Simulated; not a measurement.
# Band gap of Be3N2 (R3m) from density functionals to GW, part 2 of 2

Aim: the gap of Be3N2 (R3m) at several levels of theory on one structure, with the time that each takes.

Density functionals, hybrids and G0W0, plane waves, PAW. Known limits of the many-body steps: finite bands, screening cutoff and k mesh; no spin-orbit coupling in G0W0.

So far. Step 4 (HSE06 on the 6×6×6 mesh): Over mesh and listed points the gap is 4.019 eV, from k = Γ to k = (-0.500, 0.000, -0.500). The least direct gap found is 5.110 eV, at k = (-0.500, 0.000, -0.500). HSE06 against LDA: 4.019 − 2.703 = +1.316 eV. The runs also differ in mesh (10×10×10 and 6×6×6), so how much of this comes from the functional alone is not known. Step 5 (PBE0 on the 6×6×6 mesh): Over mesh and listed points the gap is 4.756 eV, from k = Γ to k = (-0.500, 0.000, -0.500).

In doubt: masses and optical values from hybrid runs of this build are listed as unsure (steps 7, 8), which bears on the screening that GW takes from such a start.

### 6. G0W0@LDA, 8×8×8 mesh, 269 empty bands, screening to 230 eV, PAW set soft_1 files

G0W0 replaces the xc potential by a self-energy built once from the orbitals of the start. Levels are corrected in the window of bands that the input names, at points of the mesh.

This step: G0W0 on LDA, plane waves, PAW; PAW set soft_1.

Contents of input.yaml:

```yaml
crystal:
  lattice:
    - [1.4198050555, 0.819724831, 4.8662156628]
    - [-1.4198050555, 0.819724831, 4.8662156628]
    - [0.0, -1.639449662, 4.8662156628]
  atoms:
    - { symbol: Be, position: [0.85900108, 0.85900108, 0.85900108] }
    - { symbol: Be, position: [0.31769456, 0.31769456, 0.31769456] }
    - { symbol: Be, position: [0.08880677, 0.08880677, 0.08880677] }
    - { symbol: "N", position: [0.20416268, 0.20416268, 0.20416268] }
    - { symbol: "N", position: [0.70843491, 0.70843491, 0.70843491] }
kpoints:
  mp_grid: { grid: [8, 8, 8] }
hamiltonian:
  xc: lda
  pseudopotentials: { kind: paw, paw: { folder: soft_1 }, xc_functional: pbe }
scf:
  occupations: { method: fixed }
gw:
  n_empty_bands: 269
  ecut_chi: 230.0
  qp_bands: [v2, c2]
  qp_kpoints: band_edges
  screening: { model: contour_deformation }
```

On the command line:

```
> dft run input.yaml --threads 2 --pin off --max-ram 73728MiB --backend cuda --events-out ev --progress --plain --runs-dir out --devices 1 --max-vram 13GiB
```

Numbers of over 12 decimals in the logs are rounded to 6 here.

The log of the run:

```text
GPUs: using 1 of 1 available (devices: 1).
[...]
GPU FFT provider: cuFFT
GPU libraries: cuBLAS 13.8.2, cuFFT 12.4.0, cuSOLVER 12.3.4
Crystal: 5 atoms, lattice volume = 33.981 Å³
Basis set: ecut = 420 eV, 671 PW (Γ)
Bands: 13, of which v1, the nominal top of the filled ones, is band 8 counted from 1 (7 counted from 0)
Symmetry: 6 space group operations
[...]
k-points: 65 of 512 (time reversal used)
[...]
1    10     15.3978    -6.5783    -5.1308   -12.8198  0.8226    16.5180    16.5085  root
[...]
64     7      7.3745   -21.9219     2.9177   -17.9960  0.7934     6.3583     6.3663  root
    64     8      7.3745   -21.9219     2.9177   -17.9960  0.7934     6.3583     6.3663  root
    64     9     14.6998    -9.3031    -5.3345   -15.5510  0.8040    15.6201    15.6131  root
    64    10     16.5010    -9.0270    -5.5897   -15.5946  0.7903    17.4884    17.4789  root
[key lines of the parts left out:]
SCF converged after 9 iterations
Free energy (F): -1018.274541 eV
Fermi energy:    7.718131 eV
```

The job ended after 2.1 min (1 × NVIDIA H100 80GB HBM3 (shared by 6 runs) with 2 threads of AMD EPYC 7R13 (Zen 3), shared host; peak memory 2.1 GiB).

This step gave:

```
bands summed                                    : 277
RPA ε∞ on this mesh (eigenvalues)               : 4.379, 4.379, 4.869
plane waves in the screening matrix             : 271
G0W0 gap over the corrected points              : 4.355 eV
k of the valence top                            : 0, 0, 0
k of the conduction bottom                      : 0, -0.5, -0.5
starting gap on the mesh                        : 2.703 eV
Z at the valence top                            : 0.7946
Z at the conduction bottom                      : 0.8370
least direct G0W0 gap over the corrected points : 5.409 eV
```

Over 24 of 65 irreducible mesh points the G0W0 gap is 4.355 eV, from k = Γ to k = (0.000, -0.500, -0.500). The LDA gap of this run on the mesh is 2.703 eV. The two states that bound the G0W0 gap lie that far apart at the start, so the correction of the gap is 4.355 − 2.703 = +1.652 eV.

### 7. G0W0@HSE06, 8×8×8 mesh, 125 empty bands, screening to 138 eV, PAW set soft_1 files

This step: G0W0 on HSE06, plane waves, PAW; PAW set soft_1.

Edit input.yaml of step 6 so:

```diff
@@ -14,4 +14,4 @@
 hamiltonian:
-  xc: lda
-  pseudopotentials: { kind: paw, paw: { folder: soft_1 }, xc_functional: pbe }
+  xc: hse06
+  pseudopotentials: { kind: paw, paw: { folder: soft_1 } }
 scf:
@@ -19,4 +19,4 @@
 gw:
-  n_empty_bands: 269
-  ecut_chi: 230.0
+  n_empty_bands: 125
+  ecut_chi: 138
   qp_bands: [v2, c2]
```

The log of the run:

```text
GPUs: using 1 of 1 available (devices: 1).
[...]
GPU FFT provider: cuFFT
GPU libraries: cuBLAS 13.8.2, cuFFT 12.4.0, cuSOLVER 12.3.4
Crystal: 5 atoms, lattice volume = 33.981 Å³
Basis set: ecut = 420 eV, 671 PW (Γ)
Bands: 13, of which v1, the nominal top of the filled ones, is band 8 counted from 1 (7 counted from 0)
Symmetry: 6 space group operations
[...]
k-points: 65 of 512 (time reversal used)
[...]
1     9     15.2009    -9.2172    -4.5270   -14.2978  0.8338    15.7563    15.7545  root
     1    10     16.4589    -6.4061    -4.6467   -11.6266  0.8454    17.0345    17.0327  root
[...]
64     7      6.6918   -21.9959     2.9163   -18.7728  0.8209     6.3845     6.3851  root
    64     8      6.6918   -21.9959     2.9163   -18.7728  0.8209     6.3845     6.3851  root
    64     9     15.6342    -9.0606    -4.7800   -14.4395  0.8309    16.2353    16.2331  root
    64    10     17.5871    -8.7144    -4.9559   -14.2452  0.8207    18.1645    18.1620  root
[key lines of the parts left out:]
Free energy (F): -1051.775430 eV
Fermi energy:    7.078761 eV
```

Run time: 2 min. Hardware: 1 × NVIDIA H100 80GB HBM3 (shared by 6 runs) with 2 threads; peak memory 2.2 GiB.

This step gave:

| Item | Value |
| --- | --- |
| bands summed | 133 |
| RPA ε∞ on this mesh (eigenvalues) | 3.751, 3.751, 4.063 |
| plane waves in the screening matrix | 129 |
| G0W0 gap over the corrected points | 4.691 eV |
| k of the valence top | 0, 0, 0 |
| k of the conduction bottom | 0, -0.5, -0.5 |
| starting gap on the mesh | 4.018 eV |
| Z at the valence top | 0.8220 |
| Z at the conduction bottom | 0.8577 |
| least direct G0W0 gap over the corrected points | 5.803 eV |

Over 24 of 65 irreducible mesh points the G0W0 gap is 4.691 eV, from k = Γ to k = (0.000, -0.500, -0.500). The HSE06 gap of this run on the mesh is 4.018 eV. The two states that bound the G0W0 gap lie that far apart at the start, so the correction of the gap is 4.691 − 4.018 = +0.673 eV. G0W0@HSE06 against G0W0@LDA with 133 bands (a further run, in the table below): 4.691 − 4.183 = +0.508 eV, with the same mesh, files and cutoffs, and both edges at the same k points.

### 8. G0W0@PBE0, 8×8×8 mesh, 125 empty bands, screening to 138 eV, PAW set soft_1 files

This step: G0W0 on PBE0, plane waves, PAW; PAW set soft_1.

Edit input.yaml of step 7 so:

```diff
@@ -14,3 +14,3 @@
 hamiltonian:
-  xc: hse06
+  xc: pbe0
   pseudopotentials: { kind: paw, paw: { folder: soft_1 } }
```

The log of the run:

```text
GPUs: using 1 of 1 available (devices: 1).
[...]
GPU FFT provider: cuFFT
GPU libraries: cuBLAS 13.8.2, cuFFT 12.4.0, cuSOLVER 12.3.4
Crystal: 5 atoms, lattice volume = 33.981 Å³
Basis set: ecut = 420 eV, 671 PW (Γ)
Bands: 13, of which v1, the nominal top of the filled ones, is band 8 counted from 1 (7 counted from 0)
Symmetry: 6 space group operations
[...]
k-points: 65 of 512 (time reversal used)
[...]
1     9     15.5720    -9.2056    -4.4216   -13.9231  0.8415    15.8682    15.8678  root
     1    10     16.8423    -6.4030    -4.5381   -11.2425  0.8526    17.1441    17.1436  root
[...]
64     7      6.3022   -22.0038     2.8139   -19.1753  0.8287     6.2877     6.2877  root
    64     8      6.3022   -22.0038     2.8139   -19.1753  0.8287     6.2877     6.2877  root
    64     9     16.0132    -9.0562    -4.6666   -14.0623  0.8387    16.3534    16.3528  root
    64    10     17.9741    -8.7091    -4.8282   -13.8568  0.8298    18.2944    18.2937  root
[key lines of the parts left out:]
Free energy (F): -1052.022531 eV
Fermi energy:    6.696722 eV
```

The job ended after 2.1 min (1 × NVIDIA H100 80GB HBM3 (shared by 6 runs) with 2 threads; peak memory 2.2 GiB).

This step gave:

```
bands summed                                    : 133
RPA ε∞ on this mesh (eigenvalues)               : 3.585, 3.585, 3.860
plane waves in the screening matrix             : 129
G0W0 gap over the corrected points              : 4.867 eV
k of the valence top                            : 0, 0, 0
k of the conduction bottom                      : 0, -0.5, -0.5
starting gap on the mesh                        : 4.754 eV
Z at the valence top                            : 0.8296
Z at the conduction bottom                      : 0.8641
least direct G0W0 gap over the corrected points : 5.985 eV
```

Over 24 of 65 irreducible mesh points the G0W0 gap is 4.867 eV, from k = Γ to k = (0.000, -0.500, -0.500). The PBE0 gap of this run on the mesh is 4.754 eV. The two states that bound the G0W0 gap lie that far apart at the start, so the correction of the gap is 4.867 − 4.754 = +0.113 eV. G0W0@PBE0 against G0W0@HSE06 with 133 bands: 4.867 − 4.691 = +0.176 eV, with the same mesh, files and cutoffs, and both edges at the same k points.

### 9. Gap and time by level

Each gap is the least one over the points named; times are wall times on shared hosts, not benchmarks. A G0W0 time includes the run's own self-consistent start. Runs with listed points see these and the mesh alone, so an edge that moves elsewhere is missed. Rows marked * are further runs, not shown as steps, whose inputs differ from the G0W0 step on the same start in the columns given; solver thresholds can differ too. Symmetry makes (-0.500, 0.000, -0.500) and (0.000, -0.500, -0.500) one point.

| level | mesh | files, cutoff | bands summed, screening | points | gap (eV) | valence top | conduction bottom | least direct gap (eV) | time |
| --- | --- | --- | --- | --- | --- | --- | --- | --- | --- |
| LDA | 10×10×10 | soft_1 PAW, 420 eV | - | mesh and path | 2.703 | Γ | (-0.500, 0.000, -0.500) | 3.766 | 8.5 s |
| r2SCAN | 10×10×10 | soft_1 PAW, 500 eV | - | mesh and listed points | 3.413 | Γ | (-0.500, 0.000, -0.500) | 4.487 | 5.6 s |
| HSE06 | 6×6×6 | soft_1 PAW, 420 eV | - | mesh and listed points | 4.019 | Γ | (-0.500, 0.000, -0.500) | 5.110 | 18 s |
| PBE0 | 6×6×6 | soft_1 PAW, 420 eV | - | mesh and listed points | 4.756 | Γ | (-0.500, 0.000, -0.500) | 5.848 | 12 s |
| G0W0@LDA* | 8×8×8 | soft_1 PAW, 420 eV | 52, 69 eV | 24 of 65 irreducible mesh points | 3.863 | Γ | (0.000, -0.500, -0.500) | 5.013 | 47 s |
| G0W0@LDA* | 8×8×8 | soft_1 PAW, 420 eV | 133, 138 eV | 24 of 65 irreducible mesh points | 4.183 | Γ | (0.000, -0.500, -0.500) | 5.271 | 52 s |
| G0W0@LDA | 8×8×8 | soft_1 PAW, 420 eV | 277, 230 eV | 24 of 65 irreducible mesh points | 4.355 | Γ | (0.000, -0.500, -0.500) | 5.409 | 2.1 min |
| G0W0@LDA* | 6×6×6 | soft_1 PAW, 420 eV | 133, 138 eV | 16 of 32 irreducible mesh points | 4.184 | Γ | (0.000, -0.500, -0.500) | 5.270 | 19 s |
| G0W0@HSE06 | 8×8×8 | soft_1 PAW, 420 eV | 133, 138 eV | 24 of 65 irreducible mesh points | 4.691 | Γ | (0.000, -0.500, -0.500) | 5.803 | 2 min |
| G0W0@PBE0 | 8×8×8 | soft_1 PAW, 420 eV | 133, 138 eV | 24 of 65 irreducible mesh points | 4.867 | Γ | (0.000, -0.500, -0.500) | 5.985 | 2.1 min |

### 10. Results

| Item | Value |
| --- | --- |
| LDA, over mesh and path | 2.703 eV |
| r2SCAN, over mesh and listed points | 3.413 eV |
| HSE06, over mesh and listed points | 4.019 eV |
| PBE0, over mesh and listed points | 4.756 eV |
| G0W0@LDA (277 bands, 8×8×8), over 24 of 65 irreducible mesh points | 4.355 eV |
| G0W0@HSE06, over 24 of 65 irreducible mesh points | 4.691 eV |
| G0W0@PBE0, over 24 of 65 irreducible mesh points | 4.867 eV |
| known limits | finite bands, screening cutoff and k mesh; no spin-orbit coupling in G0W0 |

What this shows: The rows run from 2.703 eV (LDA) to 4.867 eV (G0W0@PBE0). They differ in mesh, plane-wave cutoff, bands and screening cutoff of G0W0 and the points over which the gap was sought as well as in level, so only pairs that share these are like for like. PBE0 against HSE06: 4.756 − 4.019 = +0.737 eV, with the same mesh, files and cutoff, and both edges at the same k points. G0W0@HSE06 against G0W0@LDA with 133 bands: 4.691 − 4.183 = +0.508 eV, with the same mesh, files and cutoffs, and both edges at the same k points. G0W0@PBE0 against G0W0@HSE06 with 133 bands: 4.867 − 4.691 = +0.176 eV, with the same mesh, files and cutoffs, and both edges at the same k points. G0W0@LDA (277 bands, 8×8×8) moves the gap of its own start on the mesh by 4.355 − 2.703 = +1.652 eV, between the same two levels. Both edges that LDA shows over mesh and path lie at k points where levels were corrected. Levels at other points were not corrected, so a lower G0W0 gap elsewhere in the zone is not ruled out. G0W0@HSE06 moves the gap of its own start on the mesh by 4.691 − 4.018 = +0.673 eV, between the same two levels. Both edges that HSE06 shows over mesh and listed points lie at k points where levels were corrected. Levels at other points were not corrected, so a lower G0W0 gap elsewhere in the zone is not ruled out. G0W0@PBE0 moves the gap of its own start on the mesh by 4.867 − 4.754 = +0.113 eV, between the same two levels. Both edges that PBE0 shows over mesh and listed points lie at k points where levels were corrected. Levels at other points were not corrected, so a lower G0W0 gap elsewhere in the zone is not ruled out. For G0W0@LDA: from 52 bands and 69 eV to 277 bands and 230 eV the gap moves by 4.355 − 3.863 = +0.492 eV (rung by rung 3.863, 4.183, 4.355 eV); bands and screening cutoff rise together, so their parts are not told apart. A line in one over the bands through the two highest rungs gives 4.355 + (4.355 − 4.183) × 133 / (277 − 133) = 4.514 eV, and through the pair below 4.183 + (4.183 − 3.863) × 52 / (133 − 52) = 4.388 eV. The two differ by 0.126 eV, not under the 0.030 eV asked, so the law does not hold well over these rungs and the limit is not known. The other G0W0 rows are shown at one basis each (133 bands), so their distance from the limit is not known here. With the 6×6×6 mesh in place of the 8×8×8 mesh and all else as in the G0W0@LDA row with 133 bands, the gap differs by 4.184 − 4.183 = +0.001 eV, and that of the start by 2.702 − 2.703 = −0.001 eV. The G0W0 runs are scalar-relativistic. G0W0@LDA runs of this series with other atomic data on the same mesh, not shown as steps, give 4.161 eV (hard PAW, 960 eV, 136 bands, screening to 138 eV; the table's row with the same empty bands and screening cutoff has 4.183 eV); where bands and cutoffs differ too, the part of the files is not isolated.

[Paths, hosts, dates, memory and timing lines, banners, echoed tables and standing remarks are left out of the program output.]

[Logs are printed without paths, hosts, clocks, repeated set-up lines and the standing remarks that a program may print on its own settings, such as how far it seeks lower states.]

[Runs of the session that timed out or met a known fault of the program may be left out.]

[Cells called generated may have been cut or substituted from an entry of the Crystallography Open Database or the Materials Project.]

[Hosts, paths, dates, database ids (printed as entryN), source tags and the programs' standing remarks are cut or masked in the printed files.]

[Where an RPA ε∞ is given, it is that of the G0W0 mesh and is not shown converged in it. Names of k-points follow the symmetry that the program found, which can be lower than the space group named. Band edges on a path are those of the sampled points; other points can move an edge, and change direct to indirect where valleys lie close.]

[Hybrid gaps are those of their k-mesh and are not shown converged in it.]
